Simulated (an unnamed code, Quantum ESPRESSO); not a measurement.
**Hf (Hafnium): electron-phonon coupling**

Aim: phonons of metallic Hf (Hafnium) and how strongly they couple to the electrons.

Method: DFT PBE, scalar-relativistic, plane waves, PseudoDojo norm-conserving pseudopotentials, in Quantum ESPRESSO 7.5.

This is a report of a sequence of runs, with most program output left out.

### Step 1. Starting point

Symmetry: P6_3/mmc, No. 194, hexagonal system. The conventional cell has a = 3.197 Å, b = 3.197 Å, c = 5.058 Å, α = 90.00°, β = 90.00°, γ = 120.00°. Nearest to Hf lie 12 Hf at 3.13 to 3.20 Å.

Structure file:

```cif
data_structure
_symmetry_space_group_name_H-M 'P6_3/mmc'
_symmetry_Int_Tables_number 194
_cell_length_a 3.1967
_cell_length_b 3.1967
_cell_length_c 5.0578
_cell_angle_alpha 90.000
_cell_angle_beta 90.000
_cell_angle_gamma 120.000
_cell_volume 44.76
loop_
_atom_site_label
_atom_site_type_symbol
_atom_site_symmetry_multiplicity
_atom_site_Wyckoff_symbol
_atom_site_fract_x
_atom_site_fract_y
_atom_site_fract_z
_atom_site_occupancy
Hf1 Hf 2 c 0.33333 0.66667 0.25000 1
```

### Step 2. A probe with smearing

A cheap run with smearing and empty bands tells whether the crystal has a gap, which decides between fixed occupations and smearing later on.

The input, probe.in:

```
&control
   calculation = 'scf'
   prefix = 'x'
   outdir = './tmp'
   pseudo_dir = './pseudo'
   tprnfor = .true.
   tstress = .true.
   verbosity = 'high'
/
&system
   ibrav = 4
   celldm(1) = 6.0408875
   celldm(3) = 1.58219414
   nat = 2
   ntyp = 1
   ecutwfc = 50.0
   occupations = 'smearing'
   smearing = 'gaussian'
   degauss = 0.01
/
&electrons
   conv_thr = 1.0d-07
   mixing_beta = 0.7
   electron_maxstep = 100
/
ATOMIC_SPECIES
 Hf    178.4900  Hf.upf
ATOMIC_POSITIONS crystal
 Hf     0.333333333   0.666666667   0.250000000
 Hf     0.666666667   0.333333333   0.750000000
K_POINTS automatic
 6 6 4 0 0 0
```

Run with:

```bash
> OMP_NUM_THREADS=1 mpirun -n 8 pw.x -nk 8 -in probe.in > probe.out
```

The job ended after 3.9 s (8 MPI ranks of Intel Xeon at 2.70GHz, shared host; 28 s of CPU time).

Numbers from this step:

```
volume per atom   : 22.38 Å³
pressure          : 0.45 GPa
gap on the k-mesh : 0 eV
```

No gap opens on this mesh, so smearing is kept; the start stands at 0.45 GPa.

### Step 3. Relaxation

Frequencies change by per cents with a per cent of volume, so the structure is first brought to rest at this level of theory.

The input, relax.in:

```
&control
   calculation = 'vc-relax'
   prefix = 'x'
   outdir = './tmp'
   pseudo_dir = './pseudo'
   tprnfor = .true.
   tstress = .true.
   forc_conv_thr = 2.0d-05
   etot_conv_thr = 1.0d-07
   nstep = 40
/
&system
   ibrav = 4
   celldm(1) = 6.0408875
   celldm(3) = 1.58219414
   nat = 2
   ntyp = 1
   ecutwfc = 50.0
   occupations = 'smearing'
   smearing = 'mv'
   degauss = 0.02
/
&electrons
   conv_thr = 1.0d-11
   mixing_beta = 0.7
   electron_maxstep = 100
/
&ions
/
&cell
   press_conv_thr = 0.2
/
ATOMIC_SPECIES
 Hf    178.4900  Hf.upf
ATOMIC_POSITIONS crystal
 Hf     0.333333333   0.666666667   0.250000000
 Hf     0.666666667   0.333333333   0.750000000
K_POINTS automatic
 15 15 8 0 0 0
```

Run with:

```bash
> OMP_NUM_THREADS=1 mpirun -n 8 pw.x -nk 8 -in relax.in > relax.out
```

Run time: 68 s. Hardware: 8 MPI ranks; 9 min of CPU time.

Little changed from the start: no atom moved by 0.005 Å and no cell edge by 0.1 %.

The last row of the table of steps is pw.x's closing run on a basis chosen anew for the final cell, so its energy can jump.

This step gave:

```
volume per atom : 22.42 Å³
pressure        : 0.007333 GPa
```

### Step 4. Ground state

The response is built on this ground state, so it is converged far tighter than an energy would need. Smearing stays on, as the first look found no gap above 0.3 eV.

The input, scf.in:

```
&control
   calculation = 'scf'
   prefix = 'x'
   outdir = './tmp'
   pseudo_dir = './pseudo'
   tprnfor = .true.
   tstress = .true.
/
&system
   ibrav = 4
   celldm(1) = 6.04500943
   celldm(3) = 1.58158423
   nat = 2
   ntyp = 1
   ecutwfc = 50.0
   occupations = 'smearing'
   smearing = 'mv'
   degauss = 0.02
/
&electrons
   conv_thr = 1.0d-12
   mixing_beta = 0.7
   electron_maxstep = 100
/
ATOMIC_SPECIES
 Hf    178.4900  Hf.upf
ATOMIC_POSITIONS crystal
 Hf     0.333333333   0.666666667   0.250000000
 Hf     0.666666667   0.333333333   0.750000000
K_POINTS automatic
 15 15 8 0 0 0
```

Run with:

```bash
> OMP_NUM_THREADS=1 mpirun -n 8 pw.x -nk 8 -in scf.in > scf.out
```

Elapsed: 19 s, on 8 MPI ranks.

The cell stands at 0.0073 GPa, close enough for phonons.

### Step 5. Levels on a dense mesh

The coupling is a sum over pairs of states at the Fermi level and needs a much denser mesh than the density does.

scf_fit.in, as its differences from scf.in of step 4:

```diff
@@ -18,5 +18,6 @@
    degauss = 0.02
+   la2F = .true.
 /
 &electrons
-   conv_thr = 1.0d-12
+   conv_thr = 1.0d-10
    mixing_beta = 0.7
@@ -30,2 +31,2 @@
 K_POINTS automatic
- 15 15 8 0 0 0
+ 30 30 16 0 0 0
```

Run with:

```bash
> OMP_NUM_THREADS=1 mpirun -n 8 pw.x -nk 8 -in scf_fit.in > scf_fit.out
```

It took 72 s on 8 MPI ranks.

This step gave:

```yaml
pressure: 3.33e-4 GPa
```

### Step 6. Ground state

The run on the dense mesh left its levels for the electron-phonon sums; ph.x needs the ground state on the coarse mesh, so pw.x runs once more in the same folder.

scf.in is that of step 4.

Run with:

```bash
> OMP_NUM_THREADS=1 mpirun -n 8 pw.x -nk 8 -in scf.in > scf.out
```

The job ended after 14 s (8 MPI ranks; 1.8 min of CPU time).

This step gave:

```
pressure : 0.007333 GPa
```

### Step 7. Phonons on a q mesh

Linear response treats each wavevector in the unit cell, with no supercell; the 3×3×2 mesh fixes the range of the force constants to be had. The change of the potential is kept for the electron-phonon matrix elements.

The input, ph.in:

```
phonons
&inputph
   prefix = 'x'
   outdir = './tmp'
   fildyn = 'x.dyn'
   tr2_ph = 1.0d-18
   alpha_mix(1) = 0.4
   nmix_ph = 8
   ldisp = .true.
   nq1 = 3
   nq2 = 3
   nq3 = 2
   electron_phonon = 'interpolated'
   fildvscf = 'dvscf'
   el_ph_sigma = 0.005
   el_ph_nsigma = 10
/
```

Run with:

```bash
> OMP_NUM_THREADS=1 mpirun -n 8 ph.x -nk 8 -in ph.in > ph.out
```

Run time: 47 min. Hardware: 8 MPI ranks.

This step gave:

* largest acoustic frequency at the zone centre before the sum rule: 0.51 cm⁻¹
* highest optical zone-centre mode (no LO-TO term): 101.1 cm⁻¹
* lowest optical zone-centre mode: 80.88 cm⁻¹
* lowest mode on the q mesh (acoustic ones at the zone centre apart): 56.86 cm⁻¹

Frequencies (cm⁻¹) at each irreducible wavevector; negative means imaginary. Frequencies by wavevector:

| q (fractions) | star | mode 1 | mode 2 | mode 3 | mode 4 | mode 5 | mode 6 |
| --- | --- | --- | --- | --- | --- | --- | --- |
| 0 0 0 | 1 | 0.48 | 0.48 | 0.51 | 80.88 | 80.88 | 101.1 |
| 0 0 -0.5 | 1 | 56.86 | 56.86 | 56.86 | 56.86 | 107.3 | 107.3 |
| 0 0.3333 0 | 6 | 57.6 | 66.62 | 111.6 | 114 | 115.8 | 133.1 |
| 0 0.3333 -0.5 | 6 | 92.83 | 92.83 | 92.95 | 92.95 | 142.7 | 142.7 |
| 0.3333 0.3333 0 | 2 | 100.8 | 100.8 | 113.7 | 113.7 | 114.7 | 154.8 |
| 0.3333 0.3333 -0.5 | 2 | 58.21 | 58.21 | 136.9 | 136.9 | 146 | 146 |

Couplings of single modes at a Gaussian broadening of 0.02 Ry, as ph.x prints them; it sets λ to zero for modes under 20 cm⁻¹. Mode couplings:

| q (fractions) | mode | frequency (cm⁻¹) | λ | linewidth γ (GHz) |
| --- | --- | --- | --- | --- |
| 0 0 -0.5 | 1 | 56.86 | 0.0909 | 2.85 |
| 0 0 -0.5 | 2 | 56.86 | 0.0887 | 2.78 |
| 0 0 -0.5 | 3 | 56.86 | 0.0886 | 2.78 |
| 0 0 -0.5 | 4 | 56.86 | 0.092 | 2.88 |
| 0 0 -0.5 | 5 | 107.3 | 0.1007 | 11.23 |
| 0 0 -0.5 | 6 | 107.3 | 0.1053 | 11.74 |
| 0 0.3333 0 | 1 | 57.6 | 0.1357 | 4.36 |
| 0 0.3333 0 | 2 | 66.62 | 0.0924 | 3.97 |
| 0 0.3333 0 | 3 | 111.6 | 0.1143 | 13.8 |
| 0 0.3333 0 | 4 | 114 | 0.0882 | 11.1 |
| 0 0.3333 0 | 5 | 115.8 | 0.0282 | 3.67 |
| 0 0.3333 0 | 6 | 133.1 | 0.0463 | 7.96 |
| 0 0.3333 -0.5 | 1 | 92.83 | 0.0174 | 1.45 |
| 0 0.3333 -0.5 | 2 | 92.83 | 0.0175 | 1.46 |
| 0 0.3333 -0.5 | 3 | 92.95 | 0.0513 | 4.3 |
| 0 0.3333 -0.5 | 4 | 92.95 | 0.0501 | 4.2 |
| 0 0.3333 -0.5 | 5 | 142.7 | 0.034 | 6.71 |
| 0 0.3333 -0.5 | 6 | 142.7 | 0.0349 | 6.89 |
| 0.3333 0.3333 0 | 1 | 100.8 | 0.1315 | 12.94 |
| 0.3333 0.3333 0 | 2 | 100.8 | 0.1326 | 13.05 |
| 0.3333 0.3333 0 | 3 | 113.7 | 0.1795 | 22.5 |
| 0.3333 0.3333 0 | 4 | 113.7 | 0.1797 | 22.52 |
| 0.3333 0.3333 0 | 5 | 114.7 | 0.0581 | 7.41 |
| 0.3333 0.3333 0 | 6 | 154.8 | 0.0358 | 8.31 |
| 0.3333 0.3333 -0.5 | 1 | 58.21 | 0.4745 | 15.58 |
| 0.3333 0.3333 -0.5 | 2 | 58.21 | 0.4744 | 15.58 |
| 0.3333 0.3333 -0.5 | 3 | 136.9 | 0.0269 | 4.88 |
| 0.3333 0.3333 -0.5 | 4 | 136.9 | 0.0271 | 4.93 |
| 0.3333 0.3333 -0.5 | 5 | 146 | 0.0543 | 11.21 |
| 0.3333 0.3333 -0.5 | 6 | 146 | 0.0547 | 11.3 |

Optical modes; normalised displacements of the dynamical-matrix file. Modes at Γ:

| mode | frequency (cm⁻¹) | symmetry |
| --- | --- | --- |
| 1 | 80.9 | E2g |
| 2 | 80.9 | E2g |
| 3 | 101.1 | B1g |

Displacements in mode 1 (80.9 cm⁻¹), the largest set to 1:
```
Hf1  0.00 -1.00  0.00
Hf2  0.00  1.00  0.00
```

Displacements in mode 3 (101.1 cm⁻¹), the largest set to 1:
```
Hf1  0.00  0.00 -1.00
Hf2  0.00  0.00  1.00
```

The acoustic modes at Γ come out as far as 0.5 cm⁻¹ from zero, where they should vanish, a small numerical error.

### Step 8. Force constants in real space

The dynamical matrices of the mesh are Fourier-transformed to force constants in real space.

The input, q2r.in:

```
&input
   fildyn = 'x.dyn'
   zasr = 'crystal'
   flfrc = 'x.fc'
   la2F = .true.
/
```

Run with:

```bash
> q2r.x < q2r.in > q2r.out
```

Elapsed: 0.75 s, on 1 thread.

### Step 9. Interpolated phonon bands

From the force constants any wavevector is cheap; points of the mesh come back as solved, but for the sum rule and, in polar crystals, the LO-TO term at Γ; the rest is interpolation.

The input, matdyn.in:

```
&input
   asr = 'crystal'
   flfrc = 'x.fc'
   flfrq = 'x.freq'
   flvec = 'x.modes'
   q_in_band_form = .true.
   q_in_cryst_coord = .true.
/
12
  0.0000000   0.0000000   0.0000000  12  ! GAMMA
  0.5000000  -0.0000000   0.0000000  12  ! M
  0.3333333   0.3333333   0.0000000  12  ! K
  0.0000000   0.0000000   0.0000000  12  ! GAMMA
  0.0000000   0.0000000   0.5000000  12  ! A
  0.5000000  -0.0000000   0.5000000  12  ! L
  0.3333333   0.3333333   0.5000000  12  ! H
  0.0000000   0.0000000   0.5000000   1  ! A
  0.5000000  -0.0000000   0.5000000  12  ! L
  0.5000000  -0.0000000   0.0000000   1  ! M
  0.3333333   0.3333333   0.5000000  12  ! H
  0.3333333   0.3333333   0.0000000   1  ! K
```

Run with:

```bash
> matdyn.x -in matdyn.in > matdyn.out
```

Run time: 0.69 s. Hardware: 1 thread.

Read from the output:

```
lowest frequency on the path      : 0 cm⁻¹
mean frequency                    : 102.9 cm⁻¹
Debye temperature (second moment) : 199 K
logarithmic mean frequency        : 98.1 cm⁻¹
```

Matdyn.x, sum rule crystal. The phonon branches at the labelled points (cm⁻¹):

| point | branch 1 | branch 2 | branch 3 | branch 4 | branch 5 | branch 6 |
| --- | --- | --- | --- | --- | --- | --- |
| Γ | 0 | 0 | 0 | 81 | 81 | 101 |
| halfway | 50 | 52 | 89 | 105 | 111 | 120 |
| M | 63 | 81 | 114 | 127 | 134 | 141 |
| halfway | 83 | 87 | 111 | 118 | 133 | 147 |
| K | 101 | 101 | 114 | 114 | 115 | 155 |
| halfway | 60 | 66 | 88 | 112 | 118 | 124 |
| Γ | 0 | 0 | 0 | 81 | 81 | 101 |
| halfway | 31 | 31 | 68 | 75 | 75 | 109 |
| A | 57 | 57 | 57 | 57 | 107 | 107 |
| halfway | 84 | 84 | 86 | 86 | 131 | 131 |
| L | 97 | 97 | 100 | 100 | 153 | 153 |
| halfway | 71 | 71 | 124 | 124 | 151 | 151 |
| H | 58 | 58 | 137 | 137 | 146 | 146 |
| halfway | 74 | 74 | 104 | 104 | 135 | 135 |
| A | 57 | 57 | 57 | 57 | 107 | 107 |
| jump to L | 97 | 97 | 100 | 100 | 153 | 153 |
| halfway | 76 | 91 | 106 | 120 | 145 | 146 |
| M | 63 | 81 | 114 | 127 | 134 | 141 |
| jump to H | 58 | 58 | 137 | 137 | 146 | 146 |
| halfway | 77 | 77 | 122 | 134 | 134 | 150 |
| K | 101 | 101 | 114 | 114 | 115 | 155 |

Lowest modes at the softest wavevector of the mesh; phase exp(i q.(R + tau)). Modes at q = (0.000, 0.000, 0.500):

| mode | frequency (cm⁻¹) |
| --- | --- |
| 1 | 56.9 |
| 2 | 56.9 |
| 3 | 56.9 |
| 4 | 56.9 |
| 5 | 107.3 |
| 6 | 107.3 |

Displacements in mode 1 (56.9 cm⁻¹), the largest set to 1, in the home cell:
```
Hf1  0.00 -0.05  0.00
Hf2  0.00 -1.00  0.00
```

Displacements in mode 5 (107.3 cm⁻¹), the largest set to 1, in the home cell:
```
Hf1 0.00 0.00 1.00
Hf2 0.00 0.00 0.00
```

Force constants by pair (phonopy on the run's constants); pairs near half the supercell's span include their periodic images. Pair force constants, by row:

| atom | neighbour | distance (Å) | third of the trace (eV/Å²) | along the pair's line (eV/Å²) |
| --- | --- | --- | --- | --- |
| Hf1 | itself | 0 | 7.519 | – |
| Hf1 | Hf | 3.132 | -0.5931 | -1.924 |
| Hf1 | Hf | 3.199 | -0.6741 | -1.487 |
| Hf1 | Hf | 4.477 | 0.1728 | 0.2777 |
| Hf1 | Hf | 5.059 | -0.5184 | -2.087 |
| Hf1 | Hf | 5.502 | -0.0047 | 0.0581 |
| Hf1 | Hf | 5.541 | -0.1168 | -0.0977 |
| Hf1 | Hf | 5.986 | -0.0551 | -0.071 |
| Hf2 | itself | 0 | 7.519 | – |
| Hf2 | Hf | 3.132 | -0.5931 | -1.924 |
| Hf2 | Hf | 3.199 | -0.6741 | -1.487 |
| Hf2 | Hf | 4.477 | 0.1728 | 0.2777 |
| Hf2 | Hf | 5.059 | -0.5184 | -2.087 |
| Hf2 | Hf | 5.502 | -0.0047 | 0.0581 |
| Hf2 | Hf | 5.541 | -0.1168 | -0.0977 |
| Hf2 | Hf | 5.986 | -0.0551 | -0.071 |

Harmonic mean-square displacement, third of the trace. Mean-square displacements:

| T (K) | Hf1 U_eq (Å²) | Hf2 U_eq (Å²) |
| --- | --- | --- |
| 0 | 0.00103 | 0.00103 |
| 100 | 0.00208 | 0.00208 |
| 300 | 0.00565 | 0.00565 |
| 600 | 0.01119 | 0.01119 |

Mode patterns, pair constants, displacements and means over the zone were worked out by phonopy from the force constants of q2r.x.

All branches are real along the path.

### Step 10. Density of states

Sums over the zone need many more wavevectors than were solved, so the interpolation is sampled on a dense mesh.

The input, matdyn.in:

```
&input
   asr = 'crystal'
   flfrc = 'x.fc'
   dos = .true.
   fldos = 'x.dos'
   nk1 = 16
   nk2 = 16
   nk3 = 9
   deltaE = 0.3
   la2F = .true.
/
```

Run with:

```bash
> matdyn.x -in matdyn.in > matdyn.out
```

The job ended after 22 s (1 thread).

This step gave:

```yaml
share_of_modes_beyond_3i_cm_minus1_on_the_dense_interpolated_mesh: 0
electron_phonon_coupling_constant: 0.4913
logarithmic_mean_frequency_weighted_by_the_coupling: 128.9 K
zero_point_energy_per_atom: 19.14 meV
heat_capacity_at_300_k: 24.41 J/(mol atoms K)
vibrational_entropy_at_300_k: 44.01 J/(mol atoms K)
```

The phonon density of states has structure finer than the step of the table below, so its rows give means over 5 cm⁻¹, whole bins alone (the curve runs from 0 to 154 cm⁻¹). Peaks (cm⁻¹: height): 72.9: 0.0892, 113.4: 0.0901, 146.7: 0.0838.

Tetrahedra. Table of phonon density of states by wavenumber; means over each step:

wavenumber (cm⁻¹), phonon density of states (1/cm⁻¹/cell) and a bar:
```
        5     0.0001 
       10     0.0003 
       15     0.0007 
       20     0.0015 #
       25     0.0024 #
       30     0.0037 #
       35     0.0053 ##
       40     0.0073 ###
       45     0.0099 ####
       50     0.0131 #####
       55     0.0181 #######
       60     0.0264 ##########
       65     0.0479 ##################
       70     0.0799 ##############################
       75     0.0734 ############################
       80     0.0644 ########################
       85     0.0596 ######################
       90     0.0531 ####################
       95     0.0405 ###############
      100     0.0490 ##################
      105     0.0750 ############################
      110     0.0795 ##############################
      115     0.0709 ###########################
      120     0.0610 #######################
      125     0.0598 ######################
      130     0.0557 #####################
      135     0.0625 #######################
      140     0.0628 ########################
      145     0.0722 ###########################
      150     0.0424 ################
```

Harmonic thermodynamic functions per atom, summed over the density of states scaled to three modes an atom; melting is ignored. Thermodynamic functions:

| T (K) | F_vib (meV/atom) | S (J/mol-atom/K) | C_V (J/mol-atom/K) |
| --- | --- | --- | --- |
| 0 | 19.14 | 0 | 0 |
| 50 | 18.1 | 6.713 | 12.84 |
| 100 | 11.42 | 18.63 | 20.67 |
| 200 | -16.72 | 34.23 | 23.76 |
| 300 | -57.58 | 44.01 | 24.41 |
| 400 | -107 | 51.06 | 24.64 |
| 500 | -162.9 | 56.58 | 24.75 |
| 600 | -223.9 | 61.09 | 24.81 |
| 700 | -289.3 | 64.92 | 24.84 |
| 800 | -358.3 | 68.24 | 24.87 |
| 900 | -430.6 | 71.17 | 24.88 |
| 1000 | -505.8 | 73.79 | 24.89 |

λ by broadening:

| broadening (Ry) | lambda | N(E_F) (states/spin/Ry/cell) | ω_log (K) |
| --- | --- | --- | --- |
| 0.005 | 0.6135 | 9.541 | 133.2 |
| 0.01 | 0.4981 | 9.955 | 130.5 |
| 0.015 | 0.4818 | 10.69 | 129 |
| 0.02 | 0.4913 | 11.29 | 128.9 |
| 0.025 | 0.5089 | 11.84 | 129.4 |
| 0.03 | 0.5301 | 12.44 | 129.9 |
| 0.035 | 0.553 | 13.08 | 130.4 |
| 0.04 | 0.5756 | 13.71 | 130.6 |
| 0.045 | 0.5961 | 14.29 | 130.8 |
| 0.05 | 0.6137 | 14.79 | 130.8 |

[end of part 1 of 2]

[Host names and launcher messages were left out of these logs when they were recorded.]

[Logs are printed without paths, hosts, clocks, repeated set-up lines and the standing remarks that a program may print on its own settings, such as how far it seeks lower states.]

[Hosts, paths, dates, database ids (printed as entryN), source tags and the programs' standing remarks are cut or masked in the printed files.]
